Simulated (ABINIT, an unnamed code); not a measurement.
# KMgH3 (Pm-3m): G0W0 with ABINIT, start to end, part 3 of 3

Aim: the G0W0 gap of KMgH3 (Pm-3m) on LDA, step by step.

ABINIT 10.8.3.22 (patched build); LDA and many-body steps on it, plane waves. Known limits of the many-body steps: not at the basis limit; coarse k mesh.

So far. Step 3 (Bands along the symmetry lines): The gap is 2.048 eV, as in the run before at this level. Step 4 (Empty states on the mesh, 2×2×2 mesh, 46 bands): On this mesh the gap is 2.048 eV.

**5. Screening, 2×2×2 mesh, 42 bands, screening to 98 eV**

The RPA dielectric matrix is built and inverted for each q.

This step: RPA screening on LDA, plane waves, norm-conserving pseudopotentials.

File run.abi:

```
acell 3*1.0 Angstrom
rprim 
  4.025000000000 0.000000000000 0.000000000000
  0.000000000000 4.025000000000 0.000000000000
  0.000000000000 0.000000000000 4.025000000000
ntypat 3
znucl 19 12 1
natom 5
typat 1 2 3 3 3
xred 
  0.000000000000 0.000000000000 0.000000000000
  0.500000000000 0.500000000000 0.500000000000
  0.000000000000 0.500000000000 0.500000000000
  0.500000000000 0.000000000000 0.500000000000
  0.500000000000 0.500000000000 0.000000000000
pp_dirpath "pseudos"
pseudos "K.upf, Mg.upf, H.upf"
ecut 38
ngkpt 2 2 2
nshiftk 1
shiftk 0 0 0
kptopt 1
chksymbreak 0
istwfk *1
occopt 1
irdwfk 1
optdriver 3
nband 42
ecuteps 3.6
inclvkb 2
awtr 1
symchi 1
indata_prefix "in"
outdata_prefix "out"
tmpdata_prefix "tmp"
```

Run with:

```
$ abinit run.abi > log
```

Numbers of over 12 decimals in the logs are rounded to 6 here.

The program printed:

```text
.Version 10.8.3.22 of ABINIT. v10.8.2 released Aug 2026.

 Symmetries : space group Pm -3 m (#221); Bravais cP (primitive cubic)
[... echo of the input left out ...]
== DATASET  1 ==================================================================
-   mpi_nproc: 1, omp_nthreads: -1 (-1 if OMP is not activated)

--- !DatasetInfo
iteration_state: {dtset: 1, }
dimensions: {natom: 5, nkpt: 4, mband: 42, nsppol: 1, nspinor: 1, nspden: 1, mpw: 4950, }
cutoff_energies: {ecut:  38.0, pawecutdg:  -1.0, }
electrons: {nelect:   2.20000000E+01, charge:   0.00000000E+00, occopt:   1.00000000E+00, tsmear:   1.00000000E-02, }

 SCREENING: Calculation of the susceptibility and dielectric matrices

 Based on a program developped by R.W. Godby, V. Olevano, G. Onida, and L. Reining.
 Incorporated in ABINIT by V. Olevano, G.-M. Rignanese, and M. Torrent.
.Using double precision arithmetic ; gwpc =  8

[... cell and pseudopotentials left out ...]
--------------------------------------------------------------------------------

 ==== K-mesh for the wavefunctions ====
 Number of points in the irreducible wedge :     4
[... list of points left out ...]
 Together with 48 symmetry operations and time-reversal symmetry
 yields     8 points in the full Brillouin Zone.

 ==== Q-mesh for the screening function ====
 Number of points in the irreducible wedge :     4
[... list of points left out ...]
 Together with 48 symmetry operations and time-reversal symmetry
 yields     8 points in the full Brillouin Zone.

 setmesh: FFT mesh size selected  =    27x   27x   27
          total number of points  =        19683

 vcoul_init : cutoff-mode = AUXILIARY_FUNCTION
 q-points for optical limit:   1
     1)      0.000010    0.000020    0.000030

- screening: taking advantage of time-reversal symmetry
- Maximum band index for partially occupied states nbvw = 11
- Remaining bands to be divided among processors   nbcw = 31
- Number of bands treated by each node ~31

 Number of electrons calculated from density =   22.0000; Expected =   22.0000
 average of density, n =  0.049995
 r_s =    1.6839
 omega_plasma =   21.5685 [eV]

 calculating chi0 at frequencies [eV] :
  1    0.000000E+00    0.000000E+00
  2    0.000000E+00    2.156849E+01

--------------------------------------------------------------------------------
  q-point number  1        q = ( 0.000000, 0.000000, 0.000000) [r.l.u.]
--------------------------------------------------------------------------------
[... chi0 elements left out ...]
 For q-point:  0.000010 0.000020 0.000030
  dielectric constant =   4.3695
  dielectric constant without local fields =   4.9122

  Average fulfillment of the sum rule on Im[epsilon] for q-point    1 :     38.60  [%]
[... wings left out ...]
  q-point number  2        q = ( 0.500000, 0.000000, 0.000000) [r.l.u.]
--------------------------------------------------------------------------------
[... chi0 elements left out ...]
  Average fulfillment of the sum rule on Im[epsilon] for q-point    2 :     47.11  [%]

 [... 2 further q-points ...]
```

This step gave:

```
ε∞ with local fields, on this mesh, along the program's q direction : 4.370
the same without local fields                                       : 4.912
plasma frequency                                                    : 21.57 eV
plane waves in the screening matrix                                 : 147
```

Local fields lower ε∞ by 11 %. On a Γ-centred mesh this coarse the value itself is usually too large, while a short band sum pulls it down.

**6. Self-energy, 2×2×2 mesh, 42 bands, screening to 98 eV**

The self-energy is evaluated for the states that the input lists, and the levels follow from it, in one-shot runs by the linearised quasiparticle equation.

This step: G0W0 on LDA, plane waves, norm-conserving pseudopotentials.

run.abi, as its differences from that of step 5:

```diff
@@ -26,8 +26,19 @@
 irdwfk 1
-optdriver 3
+optdriver 4
 nband 42
+gwcalctyp 0
+ecutsigx 38
+symsigma 1
+nkptgw 3
+kptgw 
+  0.5000000000 0.0000000000 0.0000000000
+  0.5000000000 0.5000000000 0.5000000000
+  0.0000000000 0.0000000000 0.0000000000
+bdgw 
+  10 13
+  9 15
+  10 14
 ecuteps 3.6
-inclvkb 2
-awtr 1
-symchi 1
+irdscr 1
+ppmodel 1
 indata_prefix "in"
```

Run with:

```
$ abinit run.abi > log
```

The program printed:

```text
.Version 10.8.3.22 of ABINIT. v10.8.2 released Aug 2026.

 Symmetries : space group Pm -3 m (#221); Bravais cP (primitive cubic)
[... echo of the input left out ...]
== DATASET  1 ==================================================================
-   mpi_nproc: 1, omp_nthreads: -1 (-1 if OMP is not activated)

--- !DatasetInfo
iteration_state: {dtset: 1, }
dimensions: {natom: 5, nkpt: 4, mband: 42, nsppol: 1, nspinor: 1, nspden: 1, mpw: 4950, }
cutoff_energies: {ecut:  38.0, pawecutdg:  -1.0, }
electrons: {nelect:   2.20000000E+01, charge:   0.00000000E+00, occopt:   1.00000000E+00, tsmear:   1.00000000E-02, }

 SIGMA: Calculation of the GW corrections

 Based on a program developped by R.W. Godby, V. Olevano, G. Onida, and L. Reining.
 Incorporated in ABINIT by V. Olevano, G.-M. Rignanese, and M. Torrent.
.Using double precision arithmetic ; gwpc =  8

[... cell and pseudopotentials left out ...]
--------------------------------------------------------------------------------

 ==== K-mesh for the wavefunctions ====
 Number of points in the irreducible wedge :     4
[... list of points left out ...]
 Together with 48 symmetry operations and time-reversal symmetry
 yields     8 points in the full Brillouin Zone.

 ==== Q-mesh for screening function ====
 Number of points in the irreducible wedge :     4
[... list of points left out ...]
 Together with 48 symmetry operations and time-reversal symmetry
 yields     8 points in the full Brillouin Zone.

 vcoul_init : cutoff-mode = AUXILIARY_FUNCTION
 q-points for optical limit:   1
     1)      0.000010    0.000020    0.000030
 setmesh: FFT mesh size selected  =    45x   45x   45
          total number of points  =        91125

 Number of electrons calculated from density =   22.0000; Expected =   22.0000
 average of density, n =  0.049995
 r_s =    1.6839
 omega_plasma =   21.5685 [eV]

 === KS Band Gaps ===
  >>>> For spin  1
   Minimum direct gap =   4.2158 [eV], located at k-point      :   0.5000  0.5000  0.5000
   Fundamental gap    =   2.0485 [eV], Top of valence bands at :   0.5000  0.0000  0.0000
                                       Bottom of conduction at :   0.5000  0.5000  0.5000
 SIGMA fundamental parameters:
 PLASMON POLE MODEL  1
 number of plane-waves for SigmaX                 4945
 number of plane-waves for SigmaC and W            147
 number of plane-waves for wavefunctions          4945
 number of bands                                    42
 number of independent spin polarizations            1
 number of spinorial components                      1
 number of k-points in IBZ                           4
 number of q-points in IBZ                           4
 number of symmetry operations                      48
 number of k-points in BZ                            8
 number of q-points in BZ                            8
 number of frequencies for dSigma/dE                 9
 frequency step for dSigma/dE [eV]                0.25
 number of omega for Sigma on real axis              0
 max omega for Sigma on real axis  [eV]           0.00
 zcut for avoiding poles [eV]                     0.10

 EPSILON^-1 parameters (SCR file):
 dimension of the eps^-1 matrix on file            147
 dimension of the eps^-1 matrix used               147
 number of plane-waves for wavefunctions          4945
 number of bands                                    42
 number of q-points in IBZ                           4
 number of frequencies                               2
 number of real frequencies                          1
 number of imag frequencies                          1

 matrix elements of self-energy operator (all in [eV])

 Perturbative Calculation

--- !SelfEnergy_ee
iteration_state: {dtset: 1, }
kpoint     : [   0.500,    0.000,    0.000, ]
spin       : 1
KS_gap     :    5.054
QP_gap     :    7.470
Delta_QP_KS:    2.415
data: !SigmaeeData |
     Band     E0 <VxcDFT>   SigX SigC(E0)      Z dSigC/dE  Sig(E)    E-E0       E
       10  -1.018 -10.065 -13.670   2.569   0.777  -0.287 -10.871  -0.805  -1.823
       11   1.864 -11.059 -14.320   2.334   0.788  -0.270 -11.789  -0.730   1.134
       12   6.918  -9.618  -4.223  -3.336   0.819  -0.222  -7.933   1.685   8.604
       13   6.918  -9.618  -4.223  -3.336   0.819  -0.222  -7.933   1.685   8.604

--- !SelfEnergy_ee
iteration_state: {dtset: 1, }
kpoint     : [   0.500,    0.500,    0.500, ]
spin       : 1
KS_gap     :    4.216
QP_gap     :    6.383
Delta_QP_KS:    2.168
data: !SigmaeeData |
     Band     E0 <VxcDFT>   SigX SigC(E0)      Z dSigC/dE  Sig(E)    E-E0       E
        9  -0.303 -10.514 -14.164   2.586   0.779  -0.284 -11.343  -0.829  -1.133
       10  -0.303 -10.514 -14.164   2.586   0.779  -0.284 -11.343  -0.829  -1.133
       11  -0.303 -10.514 -14.164   2.586   0.779  -0.284 -11.343  -0.829  -1.133
       12   3.912  -9.795  -5.160  -3.001   0.819  -0.221  -8.457   1.339   5.251
       13   7.225  -8.631  -3.797  -3.355   0.818  -0.222  -7.420   1.210   8.436
       14   7.225  -8.631  -3.797  -3.355   0.818  -0.222  -7.420   1.210   8.436
       15   7.225  -8.631  -3.797  -3.355   0.818  -0.222  -7.420   1.210   8.436

--- !SelfEnergy_ee
iteration_state: {dtset: 1, }
kpoint     : [   0.000,    0.000,    0.000, ]
spin       : 1
KS_gap     :    5.981
QP_gap     :    8.092
Delta_QP_KS:    2.111
data: !SigmaeeData |
     Band     E0 <VxcDFT>   SigX SigC(E0)      Z dSigC/dE  Sig(E)    E-E0       E
       10   1.369 -10.687 -13.888   2.314   0.788  -0.269 -11.386  -0.699   0.670
       11   1.369 -10.687 -13.888   2.314   0.788  -0.269 -11.386  -0.699   0.670
       12   7.350  -9.313  -4.160  -3.420   0.815  -0.227  -7.900   1.412   8.763
       13   7.350  -9.313  -4.160  -3.420   0.815  -0.227  -7.900   1.412   8.763
       14   7.350  -9.313  -4.160  -3.420   0.815  -0.227  -7.900   1.412   8.763

== END DATASET(S) ==============================================================
================================================================================

 -outvars: echo values of variables after computation  --------
           etotal      0.0000000000E+00
            nband          42
             nkpt           4
          spgroup         221
 [... the other variables as echoed above ...]

 Calculation completed.
```

This step gave:

| Property | Result |
| --- | --- |
| G0W0 gap on the points computed | 4.117 eV |
| starting gap on the mesh | 2.048 eV |
| k of the valence top | 0.5, 0, 0 |
| k of the conduction bottom | 0.5, 0.5, 0.5 |
| Z at the valence top | 0.788 |
| Z at the conduction bottom | 0.819 |
| least direct G0W0 gap on the computed points | 6.384 eV |

The gap on the mesh goes from 2.05 eV to 4.12 eV, a correction of +2.07 eV.

Limits: finite bands, cutoff and mesh; coarse k mesh. v1 is the top filled band, c1 the lowest empty one. Levels before and after the correction, in eV, zero at the valence-band top of each column:

```csv
,conduction bottom,valence top
Kohn-Sham,2.05,0.00
G0W0,4.12,0.00
```

```
                         level  energy (eV)
Kohn-Sham         (0.5 0 0) v2       -2.882
Kohn-Sham         (0.5 0 0) v1        0.000
Kohn-Sham      (0.5 0 0) c1-c2        5.055
Kohn-Sham  (0.5 0.5 0.5) v3-v1       -2.167
Kohn-Sham     (0.5 0.5 0.5) c1        2.048
Kohn-Sham  (0.5 0.5 0.5) c2-c4        5.362
     G0W0         (0.5 0 0) v2       -2.957
     G0W0         (0.5 0 0) v1        0.000
     G0W0      (0.5 0 0) c1-c2        7.470
     G0W0  (0.5 0.5 0.5) v3-v1       -2.267
     G0W0     (0.5 0.5 0.5) c1        4.117
     G0W0  (0.5 0.5 0.5) c2-c4        7.302
```

**8. What came out**

| Quantity | Value |
| --- | --- |
| LDA gap | 2.05 eV, indirect |
| G0W0 gap on the mesh | 4.12 eV |
| GW settings | 2×2×2 mesh, 42 bands, screening to 98 eV, Godby-Needs plasmon pole |
| known limits | not at the basis limit; coarse k mesh |

G0W0 moves the gap on the mesh from 2.05 eV to 4.12 eV (+2.07 eV), with Z of 0.79 and 0.82 at the edges. Local fields lower the RPA ε∞ on this mesh from 4.91 to 4.37; a Γ-centred mesh this coarse tends to raise both, most where the direct gap is narrow, while a short band sum lowers them. Only 3 of the mesh's irreducible points were corrected, so a valley elsewhere could overtake. The dearest step here is «bands along the symmetry lines». Bands and cutoff are finite, so the gap is not at the basis limit. The miss can reach some tenths of an eV and take either sign; the mesh is an error of its own. In the G0W0 run levels were corrected at 3 k points alone, so a gap called «on the mesh» is the least over those, and an edge elsewhere would be missed. The 2×2×2 mesh is coarse for this cell, which bears on the long-range parts of exchange and screening. This is the ideal cubic cell; many perovskites, halides above all, are cubic only on average, and local tilts or off-centring can widen the gap.

[Paths, hosts, dates, memory and timing lines, banners, echoed tables and standing remarks are left out of the program output.]

[Logs are printed without paths, hosts, clocks, repeated set-up lines and the standing remarks that a program may print on its own settings, such as how far it seeks lower states.]

[Runs of the session that timed out or met a known fault of the program may be left out.]

[Hosts, paths, dates, database ids (printed as entryN), source tags and the programs' standing remarks are cut or masked in the printed files.]

[G0W0 gaps are taken among the corrected bands and points alone; a level outside them can change the order at an edge.]

[Where the unnamed code stands beside ABINIT at settings called matched, ABINIT's density can come from a denser mesh and the files from another edition; pairs whose starting gaps differed by over 0.03 eV were left out, so agreement reads better than it is.]
